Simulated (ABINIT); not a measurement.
# Beyond one shot: SrGaSiH (P3m1)

Wanted: G0W0 and self-consistent gaps of SrGaSiH (P3m1), with the cost of the cycles.

Calculated with ABINIT 10.8.3; LDA and many-body steps on it, plane waves.

### Step 1. The structure

The structure is trigonal, space group P3m1 (No. 156). Conventional cell: a = 4.188 Å, b = 4.188 Å, c = 5.003 Å, α = 90.00°, β = 90.00°, γ = 120.00°. Nearest to Sr lie 3 H at 2.47 Å and 3 Si at 3.28 Å and 3 Ga at 3.31 Å. Nearest to Ga lie 1 H at 1.77 Å and 3 Si at 2.47 Å. Si has 3 Ga at 2.47 Å and 3 Sr at 3.28 Å and 3 H at 3.33 Å nearest. Nearest to H lie 1 Ga at 1.77 Å and 3 Sr at 2.47 Å. Farther neighbours are not listed.

Structure file:

```cif
data_structure
_symmetry_space_group_name_H-M 'P 1'
_symmetry_Int_Tables_number 1
_cell_length_a 4.1881
_cell_length_b 4.1881
_cell_length_c 5.0025
_cell_angle_alpha 90.000
_cell_angle_beta 90.000
_cell_angle_gamma 120.000
_cell_volume 75.99
loop_
_atom_site_label
_atom_site_type_symbol
_atom_site_fract_x
_atom_site_fract_y
_atom_site_fract_z
_atom_site_occupancy
Sr1 Sr 0.00000 0.00000 0.00000 1
Ga2 Ga 0.66667 0.33333 0.54940 1
Si3 Si 0.33333 0.66667 0.44440 1
H4 H 0.66667 0.33333 0.90310 1
```

The cell and positions come from the Crystallography Open Database and are kept as given unless a step says otherwise.

### Step 2. Empty states on the mesh, 3×3×2 mesh, 74 bands

This step: ABINIT 10.8.3; DFT, LDA, plane waves, norm-conserving pseudopotentials.

The sums over transitions need many empty states on a uniform mesh; this step solves for them.

run.abi reads:

```
acell 3*1.0 Angstrom
rprim 
  4.188100000006 -0.000000000001 0.000000000000
  -2.094050000002 3.627000993595 0.000000000000
  0.000000000000 0.000000000000 5.002500000000
ntypat 4
znucl 38 31 14 1
natom 4
typat 1 2 3 4
xred 
  0.000000000000 0.000000000000 0.000000000000
  0.666666666667 0.333333333333 0.549400000000
  0.333333333333 0.666666666667 0.444400000000
  0.666666666667 0.333333333333 0.903100000000
pp_dirpath "pseudos"
pseudos "Sr.upf, Ga.upf, Si.upf, H.upf"
ecut 45
ngkpt 3 3 2
nshiftk 1
shiftk 0 0 0
kptopt 1
chksymbreak 0
iscf -2
irdden 1
istwfk *1
nband 74
nbdbuf 6
tolwfr 1e-09
nstep 60
prtvol 0
indata_prefix "in"
outdata_prefix "out"
tmpdata_prefix "tmp"
```

Launch:

```sh
$ OMP_NUM_THREADS=1 mpirun -n 8 abinit run.abi > log
```

Numbers of over 12 decimals in the logs are rounded to 6 here.

What it wrote:

```text
.Version 10.8.3 of ABINIT. v10.8.2 released Aug 2026.

 Symmetries : space group P3 m 1 (#156); Bravais hP (primitive hexag.)
[... echo of the input left out ...]
== DATASET  1 ==================================================================
-   mpi_nproc: 8, omp_nthreads: 1 (-1 if OMP is not activated)
-    --> not optimal distribution: autoparal keyword recommended in input file <--

--- !DatasetInfo
iteration_state: {dtset: 1, }
dimensions: {natom: 4, nkpt: 6, mband: 74, nsppol: 1, nspinor: 1, nspden: 1, mpw: 7415, }
cutoff_energies: {ecut:  45.0, pawecutdg:  -1.0, }
[...]
1.32976    1.32976    1.35106    1.35106    1.36005    1.39928    1.40130    1.43548
   1.43548    1.49937    1.49937    1.51293    1.51293    1.53493    1.54202    1.54205
   1.56398    1.57647
 prteigrs : prtvol=0 or 1, do not print more k-points.

== END DATASET(S) ==============================================================
================================================================================

 -outvars: echo values of variables after computation  --------
            nband          74
             nkpt           6
          spgroup         156
 [... the other variables as echoed above ...]

 Calculation completed.
```

It took 16 s on 8 MPI ranks of Arm Neoverse V2, shared host; peak memory 0.64 GiB; 2.1 min of CPU time.

This step gave:

| Quantity | Value |
| --- | --- |
| gap | 0.6675 eV |
| k of the valence top | 0, 0, 0.5 |
| k of the conduction bottom | 0.3333, 0.3333, 0 |
| least direct gap | 0.8800 eV |
| k points computed | 6 |
| lowest point of the top converged band, above the valence top | 34.56 eV |

On this mesh the gap is 0.667 eV.

The density comes from a self-consistent run that is not shown.

### Step 3. Screening, 3×3×2 mesh, 68 bands, screening to 106.1 eV

The RPA dielectric matrix is built and inverted for each q.

This step: RPA screening on LDA, plane waves, norm-conserving pseudopotentials.

Edit run.abi of step 2 so:

```diff
@@ -22,10 +22,11 @@
 chksymbreak 0
-iscf -2
-irdden 1
 istwfk *1
-nband 74
-nbdbuf 6
-tolwfr 1e-09
-nstep 60
-prtvol 0
+occopt 1
+irdwfk 1
+optdriver 3
+nband 68
+ecuteps 3.9
+inclvkb 2
+awtr 1
+symchi 1
 indata_prefix "in"
```

What it wrote:

```text
.Version 10.8.3 of ABINIT. v10.8.2 released Aug 2026.

 Symmetries : space group P3 m 1 (#156); Bravais hP (primitive hexag.)
[... echo of the input left out ...]
== DATASET  1 ==================================================================
-   mpi_nproc: 8, omp_nthreads: 1 (-1 if OMP is not activated)

--- !DatasetInfo
iteration_state: {dtset: 1, }
dimensions: {natom: 4, nkpt: 6, mband: 68, nsppol: 1, nspinor: 1, nspden: 1, mpw: 7415, }
cutoff_energies: {ecut:  45.0, pawecutdg:  -1.0, }
electrons: {nelect:   3.60000000E+01, charge:   0.00000000E+00, occopt:   1.00000000E+00, tsmear:   1.00000000E-02, }

 SCREENING: Calculation of the susceptibility and dielectric matrices

 Based on a program developped by R.W. Godby, V. Olevano, G. Onida, and L. Reining.
 Incorporated in ABINIT by V. Olevano, G.-M. Rignanese, and M. Torrent.
.Using double precision arithmetic ; gwpc =  8

[... cell and pseudopotentials left out ...]
--------------------------------------------------------------------------------

 ==== K-mesh for the wavefunctions ====
 Number of points in the irreducible wedge :     6
[... list of points left out ...]
 Together with  6 symmetry operations and time-reversal symmetry
 yields    18 points in the full Brillouin Zone.

 ==== Q-mesh for the screening function ====
 Number of points in the irreducible wedge :     6
[... list of points left out ...]
 Together with  6 symmetry operations and time-reversal symmetry
 yields    18 points in the full Brillouin Zone.

 setmesh: FFT mesh size selected  =    27x   27x   40
          total number of points  =        29160

 vcoul_init : cutoff-mode = AUXILIARY_FUNCTION
 q-points for optical limit:   1
     1)      0.000010    0.000020    0.000030

- screening: taking advantage of time-reversal symmetry
- Maximum band index for partially occupied states nbvw = 18
- Remaining bands to be divided among processors   nbcw = 50
- Number of bands treated by each node ~6

 Number of electrons calculated from density =   36.0000; Expected =   36.0000
 average of density, n =  0.070203
 r_s =    1.5038
 omega_plasma =   25.5583 [eV]

 calculating chi0 at frequencies [eV] :
  1    0.000000E+00    0.000000E+00
  2    0.000000E+00    2.555834E+01

--------------------------------------------------------------------------------
  q-point number  1        q = ( 0.000000, 0.000000, 0.000000) [r.l.u.]
--------------------------------------------------------------------------------
[... chi0 elements left out ...]
 For q-point:  0.000010 0.000020 0.000030
  dielectric constant =  41.3630
  dielectric constant without local fields =  45.8928

  Average fulfillment of the sum rule on Im[epsilon] for q-point    1 :     39.20  [%]
[... wings left out ...]
  q-point number  2        q = ( 0.333333, 0.000000, 0.000000) [r.l.u.]
--------------------------------------------------------------------------------
[... chi0 elements left out ...]
  Average fulfillment of the sum rule on Im[epsilon] for q-point    2 :     44.94  [%]

 [... 4 further q-points ...]
```

The job ended after 8.9 s (8 MPI ranks; peak memory 1.5 GiB).

Numbers from this step:

| Property | Result |
| --- | --- |
| ε∞ with local fields, on this mesh, along the program's q direction | 41.36 |
| the same without local fields | 45.89 |
| plasma frequency | 25.56 eV |
| plane waves in the screening matrix | 201 |

Local fields lower ε∞ by 10 %. On a Γ-centred mesh this coarse the value itself is usually too large, while a short band sum pulls it down.

### Step 4. G0W0

The self-energy is evaluated for the states that the input lists, and the levels follow from it, in one-shot runs by the linearised quasiparticle equation.

This step: G0W0 on LDA, plane waves, norm-conserving pseudopotentials.

Edit run.abi of step 3 so:

```diff
@@ -25,8 +25,19 @@
 irdwfk 1
-optdriver 3
+optdriver 4
 nband 68
+gwcalctyp 0
+ecutsigx 45
+symsigma 1
+nkptgw 3
+kptgw 
+  0.0000000000 0.0000000000 0.5000000000
+  0.3333333333 0.3333333333 0.0000000000
+  0.0000000000 0.0000000000 0.0000000000
+bdgw 
+  16 21
+  17 20
+  17 21
 ecuteps 3.9
-inclvkb 2
-awtr 1
-symchi 1
+irdscr 1
+ppmodel 1
 indata_prefix "in"
```

What it wrote:

```text
.Version 10.8.3 of ABINIT. v10.8.2 released Aug 2026.

 Symmetries : space group P3 m 1 (#156); Bravais hP (primitive hexag.)
[... echo of the input left out ...]
== DATASET  1 ==================================================================
-   mpi_nproc: 8, omp_nthreads: 1 (-1 if OMP is not activated)

--- !DatasetInfo
iteration_state: {dtset: 1, }
dimensions: {natom: 4, nkpt: 6, mband: 68, nsppol: 1, nspinor: 1, nspden: 1, mpw: 7415, }
cutoff_energies: {ecut:  45.0, pawecutdg:  -1.0, }
electrons: {nelect:   3.60000000E+01, charge:   0.00000000E+00, occopt:   1.00000000E+00, tsmear:   1.00000000E-02, }

 SIGMA: Calculation of the GW corrections

 Based on a program developped by R.W. Godby, V. Olevano, G. Onida, and L. Reining.
 Incorporated in ABINIT by V. Olevano, G.-M. Rignanese, and M. Torrent.
.Using double precision arithmetic ; gwpc =  8

[... cell and pseudopotentials left out ...]
--------------------------------------------------------------------------------

 ==== K-mesh for the wavefunctions ====
 Number of points in the irreducible wedge :     6
[... list of points left out ...]
 Together with  6 symmetry operations and time-reversal symmetry
 yields    18 points in the full Brillouin Zone.

 ==== Q-mesh for screening function ====
 Number of points in the irreducible wedge :     6
[... list of points left out ...]
 Together with  6 symmetry operations and time-reversal symmetry
 yields    18 points in the full Brillouin Zone.

 vcoul_init : cutoff-mode = AUXILIARY_FUNCTION
 q-points for optical limit:   1
     1)      0.000010    0.000020    0.000030
 setmesh: FFT mesh size selected  =    45x   45x   60
          total number of points  =       121500

 Number of electrons calculated from density =   36.0000; Expected =   36.0000
 average of density, n =  0.070203
 r_s =    1.5038
 omega_plasma =   25.5583 [eV]

 === KS Band Gaps ===
  >>>> For spin  1
   Minimum direct gap =   0.8800 [eV], located at k-point      :   0.0000  0.0000  0.5000
   Fundamental gap    =   0.6674 [eV], Top of valence bands at :   0.0000  0.0000  0.5000
                                       Bottom of conduction at :   0.3333  0.3333  0.0000
 SIGMA fundamental parameters:
 PLASMON POLE MODEL  1
 number of plane-waves for SigmaX                 7415
 number of plane-waves for SigmaC and W            201
 number of plane-waves for wavefunctions          7415
 number of bands                                    68
 number of independent spin polarizations            1
 number of spinorial components                      1
 number of k-points in IBZ                           6
 number of q-points in IBZ                           6
 number of symmetry operations                       6
 number of k-points in BZ                           18
 number of q-points in BZ                           18
 number of frequencies for dSigma/dE                 9
 frequency step for dSigma/dE [eV]                0.25
 number of omega for Sigma on real axis              0
 max omega for Sigma on real axis  [eV]           0.00
 zcut for avoiding poles [eV]                     0.10

 EPSILON^-1 parameters (SCR file):
 dimension of the eps^-1 matrix on file            201
 dimension of the eps^-1 matrix used               201
 number of plane-waves for wavefunctions          7415
 number of bands                                    68
 number of q-points in IBZ                           6
 number of frequencies                               2
 number of real frequencies                          1
 number of imag frequencies                          1

 matrix elements of self-energy operator (all in [eV])

 Perturbative Calculation

--- !SelfEnergy_ee
iteration_state: {dtset: 1, }
kpoint     : [   0.000,    0.000,    0.500, ]
spin       : 1
KS_gap     :    0.880
QP_gap     :    1.729
Delta_QP_KS:    0.849
data: !SigmaeeData |
     Band     E0 <VxcDFT>   SigX SigC(E0)      Z dSigC/dE  Sig(E)    E-E0       E
       16   5.890 -11.718 -13.136   1.446   0.776  -0.288 -11.697   0.022   5.912
       17   5.890 -11.718 -13.136   1.446   0.776  -0.288 -11.697   0.022   5.912
       18   6.154 -10.795 -12.022   1.119   0.775  -0.290 -10.879  -0.084   6.070
       19   7.034 -12.260  -7.595  -3.680   0.778  -0.286 -11.495   0.766   7.799
       20   7.826 -10.740  -6.174  -3.657   0.790  -0.266 -10.023   0.718   8.544
       21   7.826 -10.740  -6.174  -3.657   0.790  -0.266 -10.023   0.718   8.544

--- !SelfEnergy_ee
iteration_state: {dtset: 1, }
kpoint     : [   0.333,    0.333,    0.000, ]
spin       : 1
KS_gap     :    1.565
QP_gap     :    2.152
Delta_QP_KS:    0.587
data: !SigmaeeData |
     Band     E0 <VxcDFT>   SigX SigC(E0)      Z dSigC/dE  Sig(E)    E-E0       E
[...]
--- !SelfEnergy_ee
iteration_state: {dtset: 1, }
kpoint     : [   0.000,    0.000,    0.000, ]
spin       : 1
KS_gap     :    1.462
QP_gap     :    2.003
Delta_QP_KS:    0.541
data: !SigmaeeData |
     Band     E0 <VxcDFT>   SigX SigC(E0)      Z dSigC/dE  Sig(E)    E-E0       E
[...]
19   6.905 -11.241  -6.919  -3.543   0.780  -0.283 -10.634   0.606   7.511
       20   9.244 -10.669  -6.003  -3.960   0.778  -0.285 -10.120   0.549   9.793
       21   9.244 -10.669  -6.003  -3.960   0.778  -0.285 -10.120   0.549   9.793

== END DATASET(S) ==============================================================
================================================================================

 -outvars: echo values of variables after computation  --------
           etotal      0.0000000000E+00
            nband          68
             nkpt           6
          spgroup         156
 [... the other variables as echoed above ...]

 Calculation completed.
```

Elapsed: 5.4 s, on 8 MPI ranks; peak memory 0.58 GiB.

This step gave:

- G0W0 gap on the points computed: 1.295 eV
- starting gap on the mesh: 0.6675 eV
- k of the valence top: 0, 0, 0.5
- k of the conduction bottom: 0.3333, 0.3333, 0
- Z at the valence top: 0.775
- Z at the conduction bottom: 0.793
- least direct G0W0 gap on the computed points: 1.729 eV

The gap on the mesh goes from 0.67 eV to 1.29 eV, a correction of +0.63 eV.

### Step 5. evGW0, cycle 1

This step: evGW0 on LDA, plane waves, norm-conserving pseudopotentials.

Edit run.abi of step 4 so:

```diff
@@ -27,14 +27,20 @@
 nband 68
-gwcalctyp 0
+gwcalctyp 10
 ecutsigx 45
 symsigma 1
-nkptgw 3
+nkptgw 6
 kptgw 
+  0.0000000000 0.0000000000 0.0000000000
+  0.3333333333 0.0000000000 0.0000000000
+  0.3333333333 0.3333333333 0.0000000000
   0.0000000000 0.0000000000 0.5000000000
-  0.3333333333 0.3333333333 0.0000000000
-  0.0000000000 0.0000000000 0.0000000000
+  0.3333333333 0.0000000000 0.5000000000
+  0.3333333333 0.3333333333 0.5000000000
 bdgw 
-  16 21
-  17 20
-  17 21
+  14 23
+  14 23
+  14 23
+  14 23
+  14 23
+  14 23
 ecuteps 3.9
```

What it wrote:

```text
.Version 10.8.3 of ABINIT. v10.8.2 released Aug 2026.

 Symmetries : space group P3 m 1 (#156); Bravais hP (primitive hexag.)
[... echo of the input left out ...]
== DATASET  1 ==================================================================
-   mpi_nproc: 8, omp_nthreads: 1 (-1 if OMP is not activated)

--- !DatasetInfo
iteration_state: {dtset: 1, }
dimensions: {natom: 4, nkpt: 6, mband: 68, nsppol: 1, nspinor: 1, nspden: 1, mpw: 7415, }
cutoff_energies: {ecut:  45.0, pawecutdg:  -1.0, }
electrons: {nelect:   3.60000000E+01, charge:   0.00000000E+00, occopt:   1.00000000E+00, tsmear:   1.00000000E-02, }

 SIGMA: Calculation of the GW corrections

 Based on a program developped by R.W. Godby, V. Olevano, G. Onida, and L. Reining.
 Incorporated in ABINIT by V. Olevano, G.-M. Rignanese, and M. Torrent.
.Using double precision arithmetic ; gwpc =  8

[... cell and pseudopotentials left out ...]
--------------------------------------------------------------------------------

 ==== K-mesh for the wavefunctions ====
 Number of points in the irreducible wedge :     6
[... list of points left out ...]
 Together with  6 symmetry operations and time-reversal symmetry
 yields    18 points in the full Brillouin Zone.

 ==== Q-mesh for screening function ====
 Number of points in the irreducible wedge :     6
[... list of points left out ...]
 Together with  6 symmetry operations and time-reversal symmetry
 yields    18 points in the full Brillouin Zone.

 vcoul_init : cutoff-mode = AUXILIARY_FUNCTION
 q-points for optical limit:   1
     1)      0.000010    0.000020    0.000030
 setmesh: FFT mesh size selected  =    45x   45x   60
          total number of points  =       121500

 Number of electrons calculated from density =   36.0000; Expected =   36.0000
[...]
KS_gap     :    2.730
QP_gap     :    3.369
Delta_QP_KS:    0.639
data: !SigmaeeData |
     Band     E_DFT   <VxcDFT>   E(N-1)  <Hhartree>   SigX  SigC[E(N-1)]    Z     dSigC/dE  Sig[E(N)]  DeltaE  E(N)_pert E(N)_diago
[...]
--- !SelfEnergy_ee
iteration_state: {dtset: 1, }
kpoint     : [   0.333,    0.333,    0.500, ]
spin       : 1
KS_gap     :    3.434
QP_gap     :    4.153
Delta_QP_KS:    0.719
data: !SigmaeeData |
     Band     E_DFT   <VxcDFT>   E(N-1)  <Hhartree>   SigX  SigC[E(N-1)]    Z     dSigC/dE  Sig[E(N)]  DeltaE  E(N)_pert E(N)_diago
[...]
22    11.053   -11.180    11.053    22.233    -5.135    -4.599     0.786    -0.273   -10.044     1.136    12.189    12.308
       23    11.085   -11.469    11.085    22.554    -5.663    -4.583     0.808    -0.238   -10.481     0.988    12.073    12.499

 New Fermi energy :        2.490193E-01 Ha ,    6.776161E+00 eV

 === QP Band Gaps ===
  >>>> For spin  1
   Minimum direct gap =   1.9726 [eV], located at k-point      :   0.0000  0.0000  0.5000
   Fundamental gap    =   1.4610 [eV], Top of valence bands at :   0.0000  0.0000  0.5000
                                       Bottom of conduction at :   0.3333  0.3333  0.0000

 writing QP data on file : out_QPS

 Convergence of QP corrections
 >>>>> For spin  1 <<<<<
.  kptgw no:  1; Maximum DeltaE = (********   0.000) for band index: 10
.  kptgw no:  2; Maximum DeltaE = (   0.549   0.000) for band index: 10
.  kptgw no:  3; Maximum DeltaE = (  -0.017   0.000) for band index:  8
.  kptgw no:  4; Maximum DeltaE = (   0.543   0.000) for band index:  9
.  kptgw no:  5; Maximum DeltaE = (   0.718  -0.000) for band index: 10
.  kptgw no:  6; Maximum DeltaE = (   0.543  -0.000) for band index:  9

== END DATASET(S) ==============================================================
================================================================================

 -outvars: echo values of variables after computation  --------
           etotal      0.0000000000E+00
            nband          68
             nkpt           6
          spgroup         156
 [... the other variables as echoed above ...]

 Calculation completed.
```

The job ended after 15 s (8 MPI ranks; peak memory 1.9 GiB).

This step gave:

* quasiparticle gap on the mesh: 1.461 eV
* gap of the density functional on the mesh: 0.6675 eV
* k of the valence top: 0, 0, 0.5
* k of the conduction bottom: 0.3333, 0.3333, 0
* Z at the valence top: 0.775
* Z at the conduction bottom: 0.793
* least direct quasiparticle gap on the computed points: 1.972 eV

Against G0W0 in ABINIT (3×3×2 mesh, 68 bands, screening to 106.1 eV, Godby-Needs plasmon pole), the gap moves by +0.166 eV. This first cycle still uses the starting levels; it takes the full correction, at all points of the mesh, and its linearised value is 1.295 eV.

### Step 6. evGW0, cycle 2

The corrected levels of the last cycle go back in.

Edit run.abi of step 5 so:

```diff
@@ -48,2 +48,3 @@
 ppmodel 1
+irdqps 1
 indata_prefix "in"
```

What it wrote:

```text
.Version 10.8.3 of ABINIT. v10.8.2 released Aug 2026.

 Symmetries : space group P3 m 1 (#156); Bravais hP (primitive hexag.)
[... echo of the input left out ...]
== DATASET  1 ==================================================================
-   mpi_nproc: 8, omp_nthreads: 1 (-1 if OMP is not activated)

--- !DatasetInfo
iteration_state: {dtset: 1, }
dimensions: {natom: 4, nkpt: 6, mband: 68, nsppol: 1, nspinor: 1, nspden: 1, mpw: 7415, }
cutoff_energies: {ecut:  45.0, pawecutdg:  -1.0, }
[...]
.  kptgw no:  4; Maximum DeltaE = (   0.023   0.000) for band index:  6
.  kptgw no:  5; Maximum DeltaE = (  -0.097   0.000) for band index:  1
.  kptgw no:  6; Maximum DeltaE = (  -0.074   0.000) for band index:  1

== END DATASET(S) ==============================================================
================================================================================

 -outvars: echo values of variables after computation  --------
           etotal      0.0000000000E+00
            nband          68
             nkpt           6
          spgroup         156
 [... the other variables as echoed above ...]

 Calculation completed.
```

It took 15 s on 8 MPI ranks; peak memory 2.1 GiB; 2 min of CPU time.

This step gave:

```yaml
quasiparticle_gap_on_the_mesh: 1.355 eV
gap_of_the_density_functional_on_the_mesh: 0.6675 eV
k_of_the_valence_top: 0, 0, 0.5
k_of_the_conduction_bottom: 0.3333, 0.3333, 0
least_direct_quasiparticle_gap_on_the_computed_points: 1.785 eV
```

Against the cycle before, the gap moves by −0.106 eV.

(Continued in part 2 of 3.)

[Paths, hosts, dates, memory and timing lines, banners, echoed tables and standing remarks are left out of the program output.]

[Logs are printed without paths, hosts, clocks, repeated set-up lines and the standing remarks that a program may print on its own settings, such as how far it seeks lower states.]

[Runs of the session that timed out or met a known fault of the program may be left out.]

[Hosts, paths, dates, database ids (printed as entryN), source tags and the programs' standing remarks are cut or masked in the printed files.]

[G0W0 gaps are taken among the corrected bands and points alone; a level outside them can change the order at an edge.]

[Where the unnamed code stands beside ABINIT at settings called matched, ABINIT's density can come from a denser mesh and the files from another edition; pairs whose starting gaps differed by over 0.03 eV were left out, so agreement reads better than it is.]
